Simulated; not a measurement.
**WSe2 (P6_3/mmc): G0W0 on DFT+U starts**

Wanted: the sensitivity of G0W0 for WSe2 (P6_3/mmc) to the U on W d.

Method: G0W0 on a series of starts, plane waves, PAW.

Report form: the programs' logs are mostly left out.

The database entry behind the starting cell differs from later determinations by our own check (a about 0.2 % long), so it need not match the best structure at ambient conditions.

## 1. The starting structure

It takes space group P6_3/mmc (No. 194, hexagonal). The conventional cell has a = 3.290 Å, b = 3.290 Å, c = 12.970 Å, α = 90.00°, β = 90.00°, γ = 120.00°. Nearest to W lie 6 Se at 2.53 Å. Nearest to Se lie 3 W at 2.53 Å. Farther neighbours and most contacts between anions are not listed.

Coordinates:

```cif
data_structure
_symmetry_space_group_name_H-M 'P 1'
_symmetry_Int_Tables_number 1
_cell_length_a 3.2900
_cell_length_b 3.2900
_cell_length_c 12.9700
_cell_angle_alpha 90.000
_cell_angle_beta 90.000
_cell_angle_gamma 120.000
_cell_volume 121.58
loop_
_atom_site_label
_atom_site_type_symbol
_atom_site_fract_x
_atom_site_fract_y
_atom_site_fract_z
_atom_site_occupancy
W1 W 0.33333 0.66667 0.25000 1
W2 W 0.66667 0.33333 0.75000 1
Se3 Se 0.33333 0.66667 0.62100 1
Se4 Se 0.66667 0.33333 0.12100 1
Se5 Se 0.33333 0.66667 0.87900 1
Se6 Se 0.66667 0.33333 0.37900 1
```

The cell and positions come from the Crystallography Open Database and are kept as given unless a step says otherwise. Spin-orbit coupling is left out unless a step names it.

## 2. Start PBE

G0W0 replaces the xc potential by the self-energy, built once from these orbitals. Only a window of levels is corrected, while the sums run over the empty bands that the input names. This step takes PAW set soft_1 files.

This step: G0W0 on PBE, plane waves, PAW; PAW set soft_1.

input.yaml reads:

```yaml
crystal:
  lattice:
    - [3.29, 0.0, 0.0]
    - [-1.645, 2.8492235785, 0.0]
    - [0.0, 0.0, 12.97]
  atoms:
    - { symbol: W, position: [0.3333333333, 0.6666666667, 0.25] }
    - { symbol: W, position: [0.6666666667, 0.3333333333, 0.75] }
    - { symbol: Se, position: [0.3333333333, 0.6666666667, 0.621] }
    - { symbol: Se, position: [0.6666666667, 0.3333333333, 0.121] }
    - { symbol: Se, position: [0.3333333333, 0.6666666667, 0.879] }
    - { symbol: Se, position: [0.6666666667, 0.3333333333, 0.379] }
kpoints:
  mp_grid: { grid: [6, 6, 2] }
hamiltonian:
  xc: pbe
  pseudopotentials: { kind: paw, paw: { folder: soft_1 } }
scf:
  occupations: { method: fixed }
gw:
  n_empty_bands: 507
  ecut_chi: 150.0
  qp_bands: [v2, c2]
  qp_kpoints: band_edges
  screening: { model: contour_deformation }
```

The run is started by

```sh
$ dft run input.yaml --threads 3 --pin off --max-ram 92160MiB --backend cuda --events-out ev --progress --plain --runs-dir out --devices 1 --max-vram 13GiB
```

It took 49 s on 1 × NVIDIA H100 80GB HBM3 (shared by 6 runs) with 3 threads of AMD EPYC 7R13 (Zen 3), shared host; peak memory 2.1 GiB; 81 s of CPU time.

Numbers from this step:

- bands summed: 553
- RPA ε∞ on this mesh (eigenvalues): 7.121, 15.30, 15.30
- plane waves in the screening matrix: 523
- q-points in the mesh: 72
- G0W0 gap on the mesh: 1.276 eV
- k of the valence top: 0, 0, 0
- k of the conduction bottom: 0.1667, 0.1667, 0
- starting gap on the mesh: 0.9759 eV
- Z at the valence top: 0.7523
- Z at the conduction bottom: 0.7640
- least direct G0W0 gap on the computed points: 1.944 eV

The gap on the mesh goes from 0.98 eV to 1.28 eV, a correction of +0.30 eV. Between the two edge states, bare exchange in place of the xc potential would open the gap by 4.34 eV, and correlation takes back 4.04 eV.

## 3. Start PBE+U(W-d,2)

A Hubbard term shifts the chosen shell in the start, and with it the screening and the orbitals.

This step: G0W0 on PBE+U, plane waves, PAW; PAW set soft_1.

input.yaml: that of step 2 with these lines changed.

```diff
@@ -16,2 +16,5 @@
   xc: pbe
+  hubbard:
+    projectors: ortho-atomic
+    sites: [{ species: W, l: d, u_eff: 2.0 }]
   pseudopotentials: { kind: paw, paw: { folder: soft_1 } }
```

Run time: 50 s. Hardware: 1 × NVIDIA H100 80GB HBM3 (shared by 6 runs) with 3 threads; peak memory 2.1 GiB.

This step gave:

```yaml
bands_summed: 553
rpa_eps_infinity_on_this_mesh_eigenvalues: 7.149, 15.51, 15.51
plane_waves_in_the_screening_matrix: 523
q_points_in_the_mesh: 72
g0w0_gap_on_the_mesh: 1.286 eV
k_of_the_valence_top: 0, 0, 0
k_of_the_conduction_bottom: 0.1667, 0.1667, 0
starting_gap_on_the_mesh: 1.025 eV
z_at_the_valence_top: 0.7519
z_at_the_conduction_bottom: 0.7637
least_direct_g0w0_gap_on_the_computed_points: 1.926 eV
```

Against the run with 6×6×2 mesh, 507 empty bands, screening to 150 eV, PAW set soft_1 files on PBE, the gap moves by +0.010 eV, while the start moved by +0.05 eV.

## 4. Start PBE+U(W-d,4)

input.yaml: that of step 3 with these lines changed.

```diff
@@ -18,3 +18,3 @@
     projectors: ortho-atomic
-    sites: [{ species: W, l: d, u_eff: 2.0 }]
+    sites: [{ species: W, l: d, u_eff: 4.0 }]
   pseudopotentials: { kind: paw, paw: { folder: soft_1 } }
```

Elapsed: 58 s, on 1 × NVIDIA H100 80GB HBM3 (shared by 6 runs) with 3 threads; peak memory 2.1 GiB; 89 s of CPU time.

This step gave:

| Property | Result |
| --- | --- |
| bands summed | 553 |
| RPA ε∞ on this mesh (eigenvalues) | 7.194, 16.05, 16.05 |
| plane waves in the screening matrix | 523 |
| G0W0 gap on the mesh | 1.299 eV |
| k of the valence top | 0, 0, 0 |
| k of the conduction bottom | 0.1667, 0.1667, 0 |
| starting gap on the mesh | 1.104 eV |
| least direct G0W0 gap on the computed points | 1.893 eV |

Against the run with 6×6×2 mesh, 507 empty bands, screening to 150 eV, PAW set soft_1 files on PBE+U(W-d,2), the gap moves by +0.013 eV, while the start moved by +0.08 eV.

## 5. The series

All with 6×6×2 mesh, 507 empty bands, screening to 150 eV, PAW set soft_1 files. Times are wall times on 1 × NVIDIA H100 80GB HBM3 (shared by 6 runs) with 3 threads of AMD EPYC 7R13 (Zen 3), shared host, good to a factor of about two.

```tsv
U on W d (eV)	starting gap (eV)	G0W0 gap (eV)	shift (eV)	mean RPA ε∞	time
0	0.98	1.28	+0.30	12.57	49 s
2	1.03	1.29	+0.26	12.72	50 s
4	1.10	1.30	+0.19	13.10	58 s
```

## 6. What came out

| Item | Value |
| --- | --- |
| PBE | start 0.98 eV, G0W0 1.28 eV |
| PBE+U(W-d,2) | start 1.03 eV, G0W0 1.29 eV |
| PBE+U(W-d,4) | start 1.10 eV, G0W0 1.30 eV |
| known limits | not at the basis limit; no spin-orbit coupling; coarse k mesh |

What this shows: From 0 to 4 eV the starting gap changes by +0.13 eV and the G0W0 gap by +0.02 eV, while the mean ε∞ goes from 12.57 to 13.10. The correction stays positive over the whole series, so no start here reproduces itself. Bands and cutoff are finite, so the gap is not at the basis limit. The miss can reach some tenths of an eV and take either sign; the mesh is an error of its own. The 6×6×2 mesh is coarse for this cell (its supercell is 20 Å along the shortest edge). The RPA ε∞ on it, from the PBE start, is 7.12 and 15.30; such meshes misread the long-range screening, most where the gap is narrow. The many-body steps are scalar-relativistic: spin-orbit coupling is not in them.

[Paths, hosts, dates, memory and timing lines, banners, echoed tables and standing remarks are left out of the program output.]

[Logs are printed without paths, hosts, clocks, repeated set-up lines and the standing remarks that a program may print on its own settings, such as how far it seeks lower states.]

[Runs of the session that timed out or met a known fault of the program may be left out.]

[Cells called generated may have been cut or substituted from an entry of the Crystallography Open Database or the Materials Project.]

[Hosts, paths, dates, database ids (printed as entryN), source tags and the programs' standing remarks are cut or masked in the printed files.]
